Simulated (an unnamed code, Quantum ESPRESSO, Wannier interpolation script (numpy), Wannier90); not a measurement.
# Fe4N in the unnamed code and in Quantum ESPRESSO with Wannier90, part 2 of 2

Aim: run one cell of Fe4N through two programs and see how far the Hall conductivities agree.

unnamed code, and Quantum ESPRESSO with Wannier90; PBE, plane waves, spinors with spin–orbit coupling; Wannier interpolation.

So far. Step 4 (Interpolation on dense meshes): On the meshes from coarse to fine the spin Hall component z:xy at 300 K reads -2, -1 and -4 (hbar/e) S/cm. The value is small, and the last step changes it by about 3. Step 5 (The state with spin–orbit coupling, Quantum ESPRESSO): The run ends ferromagnetic, in the typed pattern.

## (6) States on the Wannier mesh

Level of this step: PBE plane-wave DFT on spinors with spin-orbit coupling, PseudoDojo norm-conserving fully relativistic potentials (Quantum ESPRESSO).

This interface needs every point of a uniform mesh, without symmetry, and many empty states for the outer window.

nscf.in

```
&control
  calculation = 'nscf', prefix = 'w', outdir = './tmp', pseudo_dir = './pseudo', verbosity = 'low'
/
&system
  ibrav = 0, nat = 5, ntyp = 2
  ecutwfc = 77
  occupations = 'smearing', smearing = 'fd', degauss = 0.003675
  nbnd = 194
  noncolin = .true., lspinorb = .true.
  starting_magnetization(1) = 0.262, angle1(1) = 0.0000, angle2(1) = 0.0000
  nosym = .true., noinv = .true.
/
&electrons
  conv_thr = 1e-09, mixing_beta = 0.4, mixing_mode = 'plain', electron_maxstep = 100, diago_full_acc = .true.
/
CELL_PARAMETERS angstrom
 3.67367300 0.00000000 0.00000000
 0.00000000 3.67367300 0.00000000
 0.00000000 0.00000000 3.67367300
ATOMIC_SPECIES
 Fe 1.0 Fe.upf
 N 1.0 N.upf
ATOMIC_POSITIONS crystal
 Fe 0.00000000 0.50000000 0.50000000
 Fe 0.50000000 0.50000000 0.00000000
 Fe 0.50000000 0.00000000 0.50000000
 Fe 0.00000000 0.00000000 0.00000000
 N 0.50000000 0.50000000 0.50000000
K_POINTS crystal
64
 0.0000000000 0.0000000000 0.0000000000 0.01562500
 0.0000000000 0.0000000000 0.2500000000 0.01562500
 0.0000000000 0.0000000000 0.5000000000 0.01562500
 ... (the rest of the uniform mesh)
```

The run is started by

```sh
OMP_NUM_THREADS=1 mpirun -n 8 pw.x -nk 8 -in nscf.in > nscf.out
```

Output:

```text
[excerpt: banner, timings and solver notes left out]
[banner, memory and clock lines left out]
     bravais-lattice index     =            0
     lattice parameter (alat)  =       6.9422  a.u.
     unit-cell volume          =     334.5785 (a.u.)^3
     number of atoms/cell      =            5
     number of atomic types    =            2
     number of electrons       =        69.00
     number of Kohn-Sham states=          194
     kinetic-energy cutoff     =      77.0000  Ry
     charge density cutoff     =     308.0000  Ry
[...]
61.5411  62.0678  63.6346  63.6640  64.1317  64.1626  64.8475  65.3803
    65.5138  65.6766  65.7185  65.8974  66.3918  66.4023  66.4161  66.4325
    66.8544  66.8800  69.4362  69.7869  69.9699  69.9779  70.4129  70.4193
    71.0773  71.0927  71.4264  71.5482  71.9082  71.9199  71.9327  72.4326
    72.8665  72.8714
     the Fermi energy is    19.0966 ev
     (compare with:    19.1060 eV, computed in scf)
     XML data file, pseudopotentials, collected wavefunctions
```

## (7) Overlaps, projections and spin matrices

Overlaps between neighbouring points give spreads and the position operator; the spin matrices serve the spin current.

pw2wan.in

```
&inputpp
  outdir = './tmp', prefix = 'w', seedname = 'w'
  write_mmn = .true., write_amn = .true., write_spn = .true., spn_formatted = .true.
/
```

The run is started by

```sh
OMP_NUM_THREADS=1 mpirun -n 8 pw2wannier90.x -in pw2wan.in > pw2wannier90.out
```

Output:

```text
[excerpt: banner, timings and solver notes left out]
[banner, memory and clock lines left out]
     Reading nscf_save data
     ./tmp/w.save/
     IMPORTANT: XC functional enforced from input :
     Exchange-correlation= PBE
                           (   1   4   3   4   0   0   0)
     Any further DFT definition will be discarded
     Please, verify this is what you really want
     Reading collected, re-writing distributed wavefunctions
      Spin CASE ( non-collinear )
  Wannier mode is: standalone
  -----------------
  *** Reading nnkp
  -----------------
[...]
0.000000    0.500000    0.500000  1  1  1    1.000000
[... cut ...]
  *** Compute  A projections
  Number of local k points =       64
  AMN calculated
  ---------------
  *** Compute  M
  ---------------
  Number of local k points =       64
  MMN calculated
  ------------------
  *** Compute  Spin
  ------------------
  Number of local k points =       64
  SPIN calculated
  *** Orbital terms are not computed
  *** SHC terms are not computed
  ----------------
  *** Write bands
  ----------------
  *** Plot info is not printed
  *** Parity info is not printed
  ------------
  *** Stop pp
  ------------
     Internal routines:
     Internal routines:
```

## (8) Subspace and localisation

Wannier90 first disentangles the subspace, then fixes the gauge.

w.win

```
num_wann = 80
num_bands = 162
exclude_bands = 1-32
dis_win_max = 71.98
dis_froz_max = 22.11
dis_num_iter = 200
dis_conv_tol = 1e-7
dis_mix_ratio = 0.8
num_iter = 200
conv_tol = 1e-6
conv_window = 4
num_print_cycles = 50
guiding_centres = true
spinors = true
spn_formatted = true
write_u_matrices = true
begin projections
f=0.000000,0.500000,0.500000:s;p;d
f=0.500000,0.500000,0.000000:s;p;d
f=0.500000,0.000000,0.500000:s;p;d
f=0.000000,0.000000,0.000000:s;p;d
f=0.500000,0.500000,0.500000:s;p
end projections
begin unit_cell_cart
ang
 3.67367300 0.00000000 0.00000000
 0.00000000 3.67367300 0.00000000
 0.00000000 0.00000000 3.67367300
end unit_cell_cart
begin atoms_frac
Fe 0.00000000 0.50000000 0.50000000
Fe 0.50000000 0.50000000 0.00000000
Fe 0.50000000 0.00000000 0.50000000
Fe 0.00000000 0.00000000 0.00000000
N 0.50000000 0.50000000 0.50000000
end atoms_frac
mp_grid = 4 4 4
begin kpoints
 0.0000000000 0.0000000000 0.0000000000
 0.0000000000 0.0000000000 0.2500000000
 0.0000000000 0.0000000000 0.5000000000
 ... (the rest of the uniform mesh)
end kpoints
```

The run is started by

```sh
OMP_NUM_THREADS=1 mpirun -n 8 wannier90.x w > wannier90.out
```

Output:

```text
[excerpt: banners, tables of k-points and intermediate centres left out]
                                    SYSTEM
                                    ------
                              Lattice Vectors (Ang)
                    a_1     3.673673   0.000000   0.000000
                    a_2     0.000000   3.673673   0.000000
                    a_3     0.000000   0.000000   3.673673
                   Unit Cell Volume:      49.57943  (Ang^3)
                        Reciprocal-Space Vectors (Ang^-1)
                    b_1     1.710328   0.000000   0.000000
[...]
 All done: wannier90 exiting
```

Read from the output:

```yaml
gauge_invariant_spread: 41.09 Å²
diagonal_spread: 0.001990 Å²
off_diagonal_spread: 12.46 Å²
total_spread: 53.56 Å²
```

Interpolated by postw90 (geninterp) along a path through the zone, the model misses the run's bands near the Fermi energy by 7 meV r.m.s. (92 meV at most).

## (9) Berry-phase sums

The same sums are made on Wannier90's model.

A script takes Wannier90's subspace and gauge as they are, with no iterations of its own, and reads the exact spin matrices. Pairs of states closer than 0.02 eV are damped in the spin and orbital sums (the key broadening serves the optics alone). Meshes are rounded to multiples of the Wannier mesh, and the results are averaged over the point group, which imposes its zeros and equalities. The key l_leaves_out drops the listed p shells from the orbital operator. Vectors are given as (σ_yz, σ_zx, σ_xy). The axis is that of the majority spin, which the programs print as a positive magnetization (up less down electrons); the magnetic moment of electrons points against their spin, so papers that count along it give the other sign.

berry.in

```
seed = w
model = wannier90
reduce_mesh = true
fermi_energy = 19.10597
temperature = 300
threads = 8
electrons = 37
moments = -0.000 -0.000 1.967  -0.000 0.000 1.967  0.000 -0.000 1.967  0.000 0.000 2.667  0.000 0.000 0.034
meshes = 28 28 28  56 56 56  84 84 84
outer_window = 0.5 71.98
frozen_window = 0.5 22.11
l_leaves_out = 2 5 8 11  # p shells of the metals
broadening = 0.1
plane = -0.0 -0.5 -0.5  0 1 0  0 0 1
plane_points = 61
node_window = 0.2
node_mesh = 10
```

The run is started by

```sh
python berry.py berry.in
```

Output:

```text
Wannier interpolation of Berry-phase quantities

 bands 162, functions 80, k-points 64 (4 4 4), neighbours 6
 states in the outer window: 152 to 161; frozen: 48 to 51
 subspace: Omega_I = 41.0921 A^2 [...]; least singular value of the projections 2.39e-01; [...]; share on the trial orbitals 0.9876
 total spread 53.5582 A^2
   n      centre (A)                     spread (A^2)
   1    0.1756    2.2564    1.3994     0.8663
   2    0.1599    1.5564    2.3850     0.8320
   3    0.1425    2.0201    2.4288     0.8366
   4    0.1305    1.6607    1.2234     0.8114
   5   -0.5523    1.8498    1.8101     0.8924
   6   -0.5606    1.7664    1.9013     0.8858
[...]
sums are averaged over 16 operations of the point group (8 with time reversal)
 Fermi level of the model for 37 electrons at 300 K: 19.1196 eV (+14 meV from the typed one)
 model ready after 37 s

 anomalous Hall conductivity at the Fermi level (S/cm)
   mesh            T = 0: yz          zx          xy    |  T: yz          zx          xy       seconds   points summed
   28   28   28          0.0         0.0     -1508.8  |         0.0         0.0     -1170.6      59.0     21952
   56   56   56          0.0         0.0     -1508.1  |         0.0         0.0     -1209.6      49.3     18432
   84   84   84          0.0         0.0     -1566.9  |         0.0         0.0     -1238.0     124.0     46464
 mesh 28 28 28: spin Hall z:xy x:yz y:zx      -3.6     -76.3     -81.5; orbital    2055.9    2085.4    2117.9; Nernst   0.000   0.000  -2.831
 mesh 56 56 56: spin Hall z:xy x:yz y:zx      -2.3     -55.9     -87.6; orbital    2069.0    2077.8    2118.6; Nernst   0.000   0.000  -2.629
 mesh 84 84 84: spin Hall z:xy x:yz y:zx      -7.7     -59.5     -90.8; orbital    2056.3    2065.0    2111.1; Nernst   0.000   0.000  -2.163
 largest part removed by the averaging on the shifted mesh 28 28 28 (noise of model and mesh): ahc 25, shc 16, ohc 48

 at the Fermi level, T = 300 K: states below 37.000, density of states 6.817 /eV a cell
 anomalous Nernst conductivity yz zx xy (A/(m K)):     0.000     0.000    -2.163
 plasma energies xx yy zz (eV):    4.135    4.135    4.132
 spin moment of the model (muB):    0.000    0.000    9.339
 orbital moment about the atoms (muB):   0.0000   0.0000   0.2868
 spin Hall conductivity ((hbar/e) S/cm); rows current, columns field
   x         0.0        0.0        0.0
             0.0        0.0      -59.5
             0.0       90.8        0.0
   y         0.0        0.0       59.5
             0.0        0.0        0.0
           -90.8        0.0        0.0
   z         0.0       -7.7        0.0
             7.7        0.0        0.0
             0.0        0.0        0.0
 orbital (atom-centred) Hall conductivity ((hbar/e) S/cm); rows current, columns field
   x         0.0        0.0        0.0
             0.0        0.0     2065.0
             0.0    -2111.1        0.0
   y         0.0        0.0    -2065.0
             0.0        0.0        0.0
          2111.1        0.0        0.0
   z         0.0     2056.3        0.0
         -2056.3        0.0        0.0
             0.0        0.0        0.0
[...]
curvature map on 61 x 61 points: largest |Omega| x y z (A^2)       42.4     2916.4     3666.8

 touching points of neighbouring bands within 0.2 eV: 40 found (41 s; the search isn't exhaustive)
    k (fractional)              lower band  E-EF (eV)  Chern number
   0.0420  -0.0360  -0.0372       38       0.178 line or unresolved
   0.2218   0.2258   0.2227       36       0.068 line or unresolved
  -0.2835   0.2370  -0.0871       38       0.029 line or unresolved
  -0.2001   0.4030  -0.4995       37      -0.114 line or unresolved
  -0.2949  -0.3246   0.0004       37      -0.021 line or unresolved
   0.0859   0.0527   0.2163       38       0.168 line or unresolved
   0.2333  -0.2899  -0.0862       38       0.031 line or unresolved
  -0.3331  -0.2933   0.0008       37      -0.024 line or unresolved
  -0.2665  -0.3124   0.0023       38       0.002 line or unresolved
   0.0682   0.1618   0.1395       38       0.182 line or unresolved
  -0.1653  -0.4381  -0.1089       37       0.153 line or unresolved
  -0.4630  -0.1568  -0.1182       37       0.178 line or unresolved
  -0.3781  -0.1985  -0.0046       38       0.071 line or unresolved
   0.2367   0.2800  -0.0910       38       0.030 line or unresolved
   0.1698  -0.0054   0.1527       38       0.165 line or unresolved
   0.2849   0.2409  -0.0864       38       0.028 line or unresolved
   0.3166   0.3178  -0.0464       36      -0.034 line or unresolved
  -0.2861   0.4079  -0.2800       38       0.025 line or unresolved
  -0.1503  -0.2725  -0.1991       37       0.054 line or unresolved
  -0.3171   0.3170   0.0467       36      -0.032 line or unresolved
   0.3074  -0.0004   0.3861       36      -0.086 line or unresolved
   0.1803  -0.2064  -0.1746       37       0.059 line or unresolved
   0.0003   0.3074   0.3877       36      -0.084 line or unresolved
  -0.1852   0.1997  -0.1791       37       0.062 line or unresolved
   0.0109   0.0135  -0.2412       38       0.179 line or unresolved
   0.4055  -0.2831  -0.2787       38       0.033       +1
   0.3348  -0.2912  -0.0007       37      -0.024 line or unresolved
   0.2102  -0.1577  -0.2719       37       0.067 line or unresolved
  -0.3229  -0.3249  -0.3116       37      -0.023 line or unresolved
  -0.4919   0.0001  -0.2778       37      -0.079 line or unresolved
  -0.2899   0.3483   0.0000       37      -0.027 line or unresolved
   0.3173   0.3185   0.0461       36      -0.034 line or unresolved
   0.0185  -0.1643   0.1546       38       0.167 line or unresolved
  -0.2936  -0.1421  -0.1845       37       0.059 line or unresolved
   0.0231  -0.4991  -0.4982       36      -0.004 line or unresolved
  -0.1673  -0.0370   0.1481       38       0.169 line or unresolved
   0.0003   0.3090   0.3846       36      -0.084 line or unresolved
   0.3063   0.0000  -0.3900       36      -0.087 line or unresolved
   0.2895   0.4008  -0.0012       37      -0.058 line or unresolved
  -0.2540  -0.1050  -0.2530       38       0.036 line or unresolved

 done after 343 s
```

Wall time 5.7 min (8 threads); peak memory 1.1 GiB; 36 min of CPU time.

The model follows the run's bands within 1.5 eV of the Fermi energy to 7 meV r.m.s. and 92 meV at worst, inside the 50 and 400 meV that were set as limits.

On the meshes from coarse to fine the Hall conductivity along the spin axis at 300 K reads -1171, -1210 and -1238 S/cm. The last step changes it by about 2 %, in the same direction as the step before and not much less, so it is still drifting.

On the meshes from coarse to fine the spin Hall component z:xy at 300 K reads -4, -2 and -8 (hbar/e) S/cm. The value is small, and the last step changes it by about 5.

## (10) The two chains compared

Potentials: norm-conserving in the unnamed code, norm-conserving in Quantum ESPRESSO (the same PseudoDojo files). Cutoffs 980 and 1047.6 eV, self-consistent meshes 6×6×6 and 6×6×6, smearing 0.05 and 0.05 eV.

```csv
quantity,unnamed code,Quantum ESPRESSO
Hall conductivity along the spin axis (S/cm),-1349,-1238
spin Hall conductivity ((hbar/e) S/cm),-4,-8
"miss along the path near the Fermi energy, r.m.s. (eV)",0.004642,0.007
```

The runs together. Table of anomalous Hall conductivity by shift of the Fermi energy, zero at the neutral filling:

```csv
shift of the Fermi energy (eV),unnamed code (S/cm),Quantum ESPRESSO (S/cm)
-1.50,-343,-373
-1.40,-1020,-1090
-1.35,-1034,-1044
-1.25,-127,-32.1
-1.20,-78.6,174
-1.10,41.4,42.9
-1.00,-132,-195
-0.95,-373,-454
-0.85,-597,-585
-0.75,-612,-629
-0.70,-829,-833
-0.60,-557,-527
-0.55,-375,-367
-0.45,-239,-254
-0.35,-267,-236
-0.30,-199,-230
-0.20,-968,-1041
-0.10,-1534,-1507
-0.05,-1491,-1387
0.00,-1349,-1238
0.05,-1262,-1080
0.10,-1062,-923
0.20,-994,-727
0.30,-802,-678
0.35,-715,-584
0.45,-668,-569
0.55,-767,-684
0.60,-826,-676
0.70,-469,-463
0.75,-438,-447
0.85,-687,-712
0.95,-577,-569
1.00,-522,-448
1.10,-234,-243
1.20,-191,-167
1.25,-432,-453
1.35,-986,-944
1.40,-931,-875
1.50,-180,-164
```

## (11) A check by hand

The volume an atom is 9.92 Å³, and its cube root, d = 2.15 Å, serves as a length scale. One conductance quantum over that length gives (e²/h)/d = 3.874×10⁻⁵ S / 2.15×10⁻⁸ cm = 1802 S/cm. The computed -1238 S/cm is -0.69 of that. For a sample with a resistivity of 50 μΩ cm (σ = 2×10⁴ S/cm, a value assumed for the example) the Hall angle would be -1238/20000 = -6.2 %.

## (12) Results

- Hall conductivity along the spin axis, the unnamed code: -1349 S/cm
- Hall conductivity along the spin axis, Quantum ESPRESSO: -1238 S/cm
- spin Hall conductivity, the unnamed code: -4 (hbar/e) S/cm
- spin Hall conductivity, Quantum ESPRESSO: -8 (hbar/e) S/cm

The Hall conductivities, -1349 and -1238, differ by 8.2 % of the larger. At the Fermi energy the spin Hall values are small in both programs, -4 and -8. In doubt for the unnamed code: the spin Hall value (on the coarsest mesh the averaging over the point group removed a part that isn't small against it). A shift of the Fermi energy by ±0.1 eV moves the largest component of the unnamed-code model between -1534 and -1062 S/cm. Leaving out the off-diagonal position elements (the tight-binding limit) moves the Hall vector by 0.0078 %. In doubt for Quantum ESPRESSO: the spin Hall value (on the coarsest mesh the averaging over the point group removed a part that isn't small against it). Over the scan the two curves (xy) lie furthest apart at a shift of 0.20 eV (-994 against -727), which is 17 % of the larger curve's peak. Both models are summed by one script on like meshes, so this tests the states and the Wannier functions, not the sum. The spin operators differ too: projected for the unnamed code, exact for Quantum ESPRESSO. postw90, at 0 K, on coarse meshes and at the typed Fermi energy, gives a spin Hall component z:xy of -125 on 16×16×16; sums at 0 K on such meshes scatter, so these are rough checks. The self-consistent runs give net moments of 9.29 and 9.30 μB a cell. In the results only the spin Hall component with the spin along the moments is given; where spin–orbit splittings are small, it also hangs on the damping of close pairs (0.02 eV here). Only the intrinsic part is computed; wherever there are carriers, scattering adds side-jump and skew parts of either sign. The typed magnetic state was kept; it was not shown to be the lowest, and a real sample may order otherwise. The cell comes from a database of computed structures and need not be a phase that has been made.

[Logs and program files are shortened in this print: banners, set-up blocks, solver, clock and traceback lines can be left out without a mark of their own.]

[Logs are printed without paths, hosts, clocks, repeated set-up lines and the standing remarks that a program may print on its own settings, such as how far it seeks lower states.]

[Hosts, paths, dates, database ids (printed as entryN), source tags and the programs' standing remarks are cut or masked in the printed files.]

[Where a cell is said to come from a database of computed structures, the database is the Materials Project.]

[Lattice constants of own cells that a recipe calls measured were typed without a cited source.]

[This study's Quantum ESPRESSO runs used version 7.5.]
